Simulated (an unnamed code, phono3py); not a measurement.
# HgS (Cinnabar, P3_221): solver, mesh and scattering choices in phono3py, part 3 of 6

Wanted: the sensitivity of κ of HgS (Cinnabar) to the choices of the transport step.

The unnamed code and phono3py 4.10.0; DFT PBE, scalar-relativistic, plane waves, PAW (the session's first sound run).

So far, κ at 300 K (W/m/K): step 3 (relaxation-time solution) 1.86; step 9 (q-mesh of the transport sums 11×11×5) 1.82; step 10 (q-mesh of the transport sums 15×15×7) 1.85; step 11 (q-mesh of the transport sums 19×19×7) 1.88; step 12 (q-mesh of the transport sums 23×23×9) 1.91.

### 14. Boundary scattering, third order supercell 2×2×1, supercell 2×2×1

A boundary term v/L is added to each rate, a simple model of grains or a thin sample.

This step: DFT PBE, scalar-relativistic, plane waves, PAW; phono3py on the unnamed code's force constants (phono3py 4.10.0).

Contents of phono3py.yaml:

```yaml
phono3py:
  version: "4.10.0"
  frequency_unit_conversion_factor: 15.633302
  symmetry_tolerance: 1.00000e-05

physical_unit:
  atomic_mass: "AMU"
  length: "angstrom"

space_group:
  type: "P3_221"
  number: 154
  Hall_symbol: "P 32 2\""

primitive_matrix:
- [  1.000000000000000,  0.000000000000000,  0.000000000000000 ]
- [  0.000000000000000,  1.000000000000000,  0.000000000000000 ]
- [  0.000000000000000,  0.000000000000000,  1.000000000000000 ]

supercell_matrix:
- [   2,   0,   0 ]
- [   0,   2,   0 ]
- [   0,   0,   1 ]

# [primitive_cell block left out]
unit_cell:
  lattice:
  - [     4.465201924797706,     0.000000000000000,     0.000000000000000 ] # a
  - [    -2.232600962398853,     3.866978299901986,     0.000000000000000 ] # b
  - [     0.000000000000000,     0.000000000000000,     9.758951253899999 ] # c
  points:
  - symbol: Hg # 1
    coordinates: [  0.769325661200000,  0.000000000000000,  0.666666666666667 ]
    mass: 200.592000
    reduced_to: 1
  - symbol: Hg # 2
    coordinates: [  0.000000000000000,  0.769325661200000,  0.333333333333333 ]
    mass: 200.592000
    reduced_to: 2
  - symbol: Hg # 3
    coordinates: [  0.230674338800000,  0.230674338800000,  0.000000000000000 ]
    mass: 200.592000
    reduced_to: 3
  - symbol: S # 4
    coordinates: [  0.446774780700000,  0.000000000000000,  0.166666666666667 ]
    mass: 32.060000
    reduced_to: 4
  - symbol: S # 5
    coordinates: [  0.000000000000000,  0.446774780700000,  0.833333333333333 ]
    mass: 32.060000
    reduced_to: 5
  - symbol: S # 6
    coordinates: [  0.553225219300000,  0.553225219300000,  0.500000000000000 ]
    mass: 32.060000
    reduced_to: 6

# [supercell block left out]
phonon_supercell_matrix:
- [   2,   0,   0 ]
- [   0,   2,   0 ]
- [   0,   0,   1 ]

# [phonon_primitive_cell block left out]
# [phonon_supercell block left out]
nac:
  born_effective_charge:
  - # 1 (Hg)
    - [  0.925609239856292,  0.000000000000000,  0.000000000000000 ]
    - [  0.000000000000000,  1.883785317413608,  0.145232903355379 ]
    - [  0.000000000000000,  0.914338916638831,  2.049725641211024 ]
  - # 2 (Hg)
    - [  1.644241298024280,  0.414902412231582, -0.125775383771129 ]
    - [  0.414902412231582,  1.165153259245621, -0.072616451677690 ]
    - [ -0.791840729477970, -0.457169458319416,  2.049725641211024 ]
  - # 3 (Hg)
    - [  1.644241298024280, -0.414902412231582,  0.125775383771129 ]
    - [ -0.414902412231582,  1.165153259245621, -0.072616451677690 ]
    - [  0.791840729477970, -0.457169458319416,  2.049725641211024 ]
  - # 4 (S)
    - [ -1.339485540350419,  0.000000000000000,  0.000000000000000 ]
    - [  0.000000000000000, -1.469909016919481, -0.007623402417576 ]
    - [  0.000000000000000,  0.199573763225064, -2.049725641211025 ]
  - # 5 (S)
    - [ -1.437303147777216, -0.056475021979346,  0.006602060156892 ]
    - [ -0.056475021979346, -1.372091409492684,  0.003811701208788 ]
    - [ -0.172835948881766, -0.099786881612532, -2.049725641211026 ]
  - # 6 (S)
    - [ -1.437303147777216,  0.056475021979346, -0.006602060156892 ]
    - [  0.056475021979346, -1.372091409492684,  0.003811701208788 ]
    - [  0.172835948881766, -0.099786881612532, -2.049725641211025 ]
  dielectric_constant:
    - [  5.557940479232872,  0.000000000000000,  0.000000000000000 ]
    - [  0.000000000000000,  5.557940479232870,  0.000000000000000 ]
    - [  0.000000000000000,  0.000000000000000,  7.710251216933109 ]
  unit_conversion_factor: 14.399645
```

Launch:

```sh
phono3py phono3py.yaml --mesh 13 13 5 --br --isotope --boundary-mfp 0.01 --ts 100 150 200 300 400 500 600 800
```

Log:

```text
[banner, memory and clock lines left out]
Rust backend (phonors) using rayon (8 threads).
Running in phono3py.load mode.
Spglib version 2.8.0
----------------------------- General settings -----------------------------
Run mode: conductivity-RTA
HDF5 data compression filter: gzip
Crystal structure was read from "phono3py.yaml".
Supercell (dim): [2 2 1]
Phonon supercell (dim-fc2): [2 2 1]
Primitive matrix:
  [1. 0. 0.]
  [0. 1. 0.]
  [0. 0. 1.]
Spacegroup: P3_221 (154)
Use -v option to watch primitive cell, unit cell, and supercell structures.
NAC parameters were read from "phono3py.yaml".
fc3 was read from "fc3.hdf5".
fc2 was read from "fc2.hdf5".
----------------------------- Force constants ------------------------------
Max drift of fc3: 0.00000300 (xxx) 0.00000300 (xxx) 0.00000300 (xxx)
Max drift of fc2: 0.00000500 (yy) 0.00000500 (yy)
--------------------------- Calculation settings ---------------------------
Non-analytical term correction (NAC): True
NAC unit conversion factor:  14.39964
BZ integration: Tetrahedron-method
Temperature:  100.0  150.0  200.0  300.0  400.0 ... 800.0
Cutoff frequency: 0.01
Mesh sampling: [ 13 13 5 ]
Generating grid system ... [ 13 13 5 ]
fc3-r2q-transformation over three atoms: True
--------------------------- Phonon calculations ----------------------------
  PRB 50, 13035(R) (1994), PRB 55, 10355 (1997)
  G-cutoff distance: 0.75, Number of G-points: 309, Lambda: 0.20
Running harmonic phonon calculations...
-------------------- Lattice thermal conductivity (RTA) --------------------
Running heat capacity calculations...
Running velocity calculations...
Running isotope scattering calculations with tetrahedron method...
======================= Grid point 0 (1/91) =======================
q-point: ( 0.00  0.00  0.00)
Boundary mean free path (micrometer): 0.01000
Mass variance parameters: 6.53e-05 6.53e-05 6.53e-05 1.65e-04 1.65e-04 1.65e-04
Number of triplets: 91
Frequency     group velocity (x, y, z)     |gv|
   0.001   (   0.000    0.000    0.000)    0.000
   0.001   (   0.000    0.000   -0.000)    0.000
   0.002   (   0.000   -0.000    0.000)    0.000
   1.015   (   0.000    0.000    0.000)    0.000
   1.168   (   0.000    0.000    0.000)    0.000
   1.168   (   0.000    0.000    0.000)    0.000
   1.477   (   0.000    0.000   -0.000)    0.000
   2.326   (   0.000    0.000   -0.000)    0.000
   2.326   (   0.000    0.000   -0.000)    0.000
   2.354   (  -0.000    0.000    0.000)    0.000
   2.816   (   0.000    0.000   -0.000)    0.000
   2.816   (   0.000    0.000    0.000)    0.000
   8.098   (   0.000    0.000    0.000)    0.000
   8.715   (   0.000    0.000    0.000)    0.000
   8.715   (   0.000    0.000    0.000)    0.000
  10.151   (   0.000    0.000    0.000)    0.000
[...]
======================= Grid point 1 (2/91) =======================
q-point: ( 0.08  0.00  0.00)
Boundary mean free path (micrometer): 0.01000
Mass variance parameters: 6.53e-05 6.53e-05 6.53e-05 1.65e-04 1.65e-04 1.65e-04
Number of triplets: 231
Frequency     group velocity (x, y, z)     |gv|
[...]
[88 grid points left out]
======================= Grid point 420 (91/91) =======================
q-point: ( 0.31  0.31  0.40)
Boundary mean free path (micrometer): 0.01000
Mass variance parameters: 6.53e-05 6.53e-05 6.53e-05 1.65e-04 1.65e-04 1.65e-04
Number of triplets: 423
Frequency     group velocity (x, y, z)     |gv|
[...]
3.261   (  -0.085   -0.286   -8.406)    8.411
   3.558   (   0.180    0.456   -2.678)    2.722
   8.619   (   0.677    1.137    4.151)    4.357
   8.736   (  -0.271   -0.435   -5.083)    5.109
   9.360   (  -0.069   -0.016    8.095)    8.095
   9.662   (   0.105    0.107   -7.900)    7.902
  10.295   (   0.109    0.070    5.456)    5.458
  10.394   (  -0.032    0.041   -3.943)    3.943
=================== End of collection of collisions ===================
----------- Thermal conductivity (W/m-k) with tetrahedron method -----------
#  T(K)        xx         yy         zz         yz         xz         xy
  100.0       0.518      0.518      1.595     -0.000      0.000     -0.000
  150.0       0.476      0.476      1.541     -0.000      0.000     -0.000
  200.0       0.435      0.435      1.438     -0.000      0.000     -0.000
  300.0       0.371      0.371      1.227     -0.000      0.000     -0.000
  400.0       0.324      0.324      1.059     -0.000      0.000     -0.000
  500.0       0.290      0.290      0.931     -0.000      0.000     -0.000
  600.0       0.263      0.263      0.831     -0.000      0.000     -0.000
  800.0       0.223      0.223      0.686     -0.000      0.000     -0.000

Thermal conductivity related properties were written into
"kappa-m13135.hdf5".
Summary of calculation was written in "phono3py.yaml".
```

Elapsed: 5.3 s, on 8 threads of Arm Neoverse V1, shared host; peak memory 0.09 GiB; 34 s of CPU time.

This step gave:

```yaml
kappa_at_300_k: 0.6561 W/m/K
kappa_xx_yy_zz_at_300_k: 0.3707, 0.3707, 1.227 W/m/K
```

W/m/K. Kappa, by row:

```csv
T (K),xx,yy,zz,yz,xz,xy
100,0.5182,0.5182,1.595,0,0,0
150,0.4757,0.4757,1.541,0,0,0
200,0.435,0.435,1.438,0,0,0
300,0.3707,0.3707,1.227,0,0,0
400,0.3244,0.3244,1.059,0,0,0
500,0.2897,0.2897,0.9308,0,0,0
600,0.2626,0.2626,0.8308,0,0,0
800,0.2228,0.2228,0.6858,0,0,0
```

κ at 300 K goes from 1.86 in the base run to 0.656 W/(m K).

### 15. Boundary scattering, third order supercell 2×2×1, supercell 2×2×1 (run 2)

A boundary term v/L is added to each rate, a simple model of grains or a thin sample.

phono3py.yaml is that of step 14.

Launch:

```sh
phono3py phono3py.yaml --mesh 13 13 5 --br --isotope --boundary-mfp 0.1 --ts 100 150 200 300 400 500 600 800
```

Log:

```text
[banner, memory and clock lines left out]
Rust backend (phonors) using rayon (8 threads).
Running in phono3py.load mode.
Spglib version 2.8.0
----------------------------- General settings -----------------------------
Run mode: conductivity-RTA
HDF5 data compression filter: gzip
Crystal structure was read from "phono3py.yaml".
Supercell (dim): [2 2 1]
Phonon supercell (dim-fc2): [2 2 1]
Primitive matrix:
  [1. 0. 0.]
  [0. 1. 0.]
  [0. 0. 1.]
Spacegroup: P3_221 (154)
Use -v option to watch primitive cell, unit cell, and supercell structures.
[...]
----------- Thermal conductivity (W/m-k) with tetrahedron method -----------
#  T(K)        xx         yy         zz         yz         xz         xy
  100.0       1.830      1.830      4.652     -0.000      0.000     -0.000
  150.0       1.442      1.442      3.714     -0.000      0.000     -0.000
  200.0       1.195      1.195      3.089     -0.000      0.000     -0.000
[...]
600.0       0.521      0.521      1.306      0.000      0.000     -0.000
  800.0       0.410      0.410      1.015      0.000      0.000     -0.000

Thermal conductivity related properties were written into
"kappa-m13135.hdf5".
Summary of calculation was written in "phono3py.yaml".
```

The job ended after 5.3 s (8 threads; peak memory 0.09 GiB).

Numbers from this step:

```yaml
kappa_at_300_k: 1.366 W/m/K
kappa_xx_yy_zz_at_300_k: 0.896, 0.896, 2.305 W/m/K
```

W/m/K. Kappa, by row:

```csv
T (K),xx,yy,zz,yz,xz,xy
100,1.83,1.83,4.652,0,0,0
150,1.442,1.442,3.714,0,0,0
200,1.195,1.195,3.089,0,0,0
300,0.896,0.896,2.305,0,0,0
400,0.7204,0.7204,1.836,0,0,0
500,0.6041,0.6041,1.526,0,0,0
600,0.521,0.521,1.306,0,0,0
800,0.4097,0.4097,1.015,0,0,0
```

κ at 300 K goes from 1.86 in the base run to 1.37 W/(m K).

### 16. Direct solution of the linearised equation, third order supercell 2×2×1, supercell 2×2×1

Solving the linearised equation directly keeps the heat that normal processes pass on between modes; it is dearer, so the mesh may be smaller.

phono3py.yaml is that of step 15.

Launch:

```sh
phono3py phono3py.yaml --mesh 13 13 5 --lbte --isotope --ts 100 300 600
```

Log:

```text
[banner, memory and clock lines left out]
Rust backend (phonors) using rayon (8 threads).
Running in phono3py.load mode.
Spglib version 2.8.0
----------------------------- General settings -----------------------------
Run mode: conductivity-LBTE
HDF5 data compression filter: gzip
Crystal structure was read from "phono3py.yaml".
Supercell (dim): [2 2 1]
Phonon supercell (dim-fc2): [2 2 1]
Primitive matrix:
  [1. 0. 0.]
  [0. 1. 0.]
  [0. 0. 1.]
Spacegroup: P3_221 (154)
Use -v option to watch primitive cell, unit cell, and supercell structures.
NAC parameters were read from "phono3py.yaml".
fc3 was read from "fc3.hdf5".
fc2 was read from "fc2.hdf5".
----------------------------- Force constants ------------------------------
Max drift of fc3: 0.00000300 (xxx) 0.00000300 (xxx) 0.00000300 (xxx)
Max drift of fc2: 0.00000500 (yy) 0.00000500 (yy)
--------------------------- Calculation settings ---------------------------
Non-analytical term correction (NAC): True
NAC unit conversion factor:  14.39964
BZ integration: Tetrahedron-method
Temperatures: 100.0  300.0  600.0
Cutoff frequency: 0.01
Mesh sampling: [ 13 13 5 ]
Generating grid system ... [ 13 13 5 ]
fc3-r2q-transformation over three atoms: True
--------------------------- Phonon calculations ----------------------------
  PRB 50, 13035(R) (1994), PRB 55, 10355 (1997)
  G-cutoff distance: 0.75, Number of G-points: 309, Lambda: 0.20
Running harmonic phonon calculations...
------------------- Lattice thermal conductivity (LBTE) -------------------
Running heat capacity calculations...
Running velocity calculations...
Running isotope scattering calculations with tetrahedron method...
======================= Grid point 0 (1/91) =======================
q-point: ( 0.00  0.00  0.00)
Boundary mean free path (millimeter): 1000.000
Mass variance parameters: 6.53e-05 6.53e-05 6.53e-05 1.65e-04 1.65e-04 1.65e-04
Number of triplets: 91
Frequency     group velocity (x, y, z)     |gv|
   0.001   (   0.000    0.000    0.000)    0.000
   0.001   (   0.000    0.000   -0.000)    0.000
   0.002   (   0.000   -0.000    0.000)    0.000
   1.015   (   0.000    0.000    0.000)    0.000
   1.168   (   0.000    0.000    0.000)    0.000
   1.168   (   0.000    0.000    0.000)    0.000
   1.477   (   0.000    0.000   -0.000)    0.000
   2.326   (   0.000    0.000   -0.000)    0.000
   2.326   (   0.000    0.000   -0.000)    0.000
   2.354   (  -0.000    0.000    0.000)    0.000
   2.816   (   0.000    0.000   -0.000)    0.000
   2.816   (   0.000    0.000    0.000)    0.000
   8.098   (   0.000    0.000    0.000)    0.000
   8.715   (   0.000    0.000    0.000)    0.000
   8.715   (   0.000    0.000    0.000)    0.000
  10.151   (   0.000    0.000    0.000)    0.000
[...]
======================= Grid point 1 (2/91) =======================
q-point: ( 0.08  0.00  0.00)
Boundary mean free path (millimeter): 1000.000
Mass variance parameters: 6.53e-05 6.53e-05 6.53e-05 1.65e-04 1.65e-04 1.65e-04
Number of triplets: 231
Frequency     group velocity (x, y, z)     |gv|
[...]
[88 grid points left out]
======================= Grid point 420 (91/91) =======================
q-point: ( 0.31  0.31  0.40)
Boundary mean free path (millimeter): 1000.000
Mass variance parameters: 6.53e-05 6.53e-05 6.53e-05 1.65e-04 1.65e-04 1.65e-04
Number of triplets: 423
Frequency     group velocity (x, y, z)     |gv|
[...]
3.261   (  -0.085   -0.286   -8.406)    8.411
   3.558   (   0.180    0.456   -2.678)    2.722
   8.619   (   0.677    1.137    4.151)    4.357
   8.736   (  -0.271   -0.435   -5.083)    5.109
   9.360   (  -0.069   -0.016    8.095)    8.095
   9.662   (   0.105    0.107   -7.900)    7.902
  10.295   (   0.109    0.070    5.456)    5.458
  10.394   (  -0.032    0.041   -3.943)    3.943
=================== End of collection of collisions ===================
- Collision matrix shape (1, 3, 91, 18, 3, 91, 18, 3)
- Averaging collision matrix elements by phonon degeneracy [0.017s]
- Making collision matrix symmetric (Rust) [0.018s]
Diagonalize by scipy.linalg.lapack.dsyev sum=2.1e+02 d=8.5e-14 [140.567s]
Pinv by ignoring 882/4914 dims under abs(eig)<1.0e-08 (np.dot) [0.019s]
----------- Thermal conductivity (W/m-k) with tetrahedron method -----------
#  T(K)        xx         yy         zz         yz         xz         xy
  100.0       4.222      4.222      8.208     -0.000      0.000     -0.000
  (RTA)       4.082      4.082      8.046      0.000     -0.000     -0.000
Diagonalize by scipy.linalg.lapack.dsyev sum=2.6e+02 d=-3.4e-13 [146.113s]
Pinv by ignoring 882/4914 dims under abs(eig)<1.0e-08 (np.dot) [0.020s]
#  T(K)        xx         yy         zz         yz         xz         xy
  300.0       1.388      1.388      2.953      0.000     -0.000     -0.000
  (RTA)       1.332      1.332      2.903      0.000     -0.000     -0.000
Diagonalize by scipy.linalg.lapack.dsyev sum=3.4e+02 d=-5.7e-14 [149.476s]
Pinv by ignoring 882/4914 dims under abs(eig)<1.0e-08 (np.dot) [0.019s]
#  T(K)        xx         yy         zz         yz         xz         xy
  600.0       0.696      0.696      1.516     -0.000     -0.000     -0.000
  (RTA)       0.667      0.667      1.494     -0.000      0.000     -0.000
Thermal conductivity related properties were written into
"kappa-m13135.hdf5".
Eigenvalues of collision matrix were written into "coleigs-m13135.hdf5"
Summary of calculation was written in "phono3py.yaml".
```

Wall time 7.4 min (8 threads); peak memory 0.75 GiB; 7.9 min of CPU time.

Numbers from this step:

```
κ at 300 K            : 1.909 W/m/K
κ xx, yy, zz at 300 K : 1.388, 1.388, 2.953 W/m/K
```

W/m/K. Kappa, by row:

```csv
T (K),xx,yy,zz,yz,xz,xy,RTA mean
100,4.222,4.222,8.208,0,0,0,5.403
300,1.388,1.388,2.953,0,0,0,1.856
600,0.696,0.696,1.516,0,0,0,0.9426
```

κ at 300 K goes from 1.86 in the base run to 1.91 W/(m K).

(Part 3 of 6 ends here.)

[Logs are printed without paths, hosts, clocks, repeated set-up lines and the standing remarks that a program may print on its own settings, such as how far it seeks lower states.]

[Hosts, paths, dates, database ids (printed as entryN), source tags and the programs' standing remarks are cut or masked in the printed files.]

[A step with changed settings may run another functional than the one named; its input shows which.]
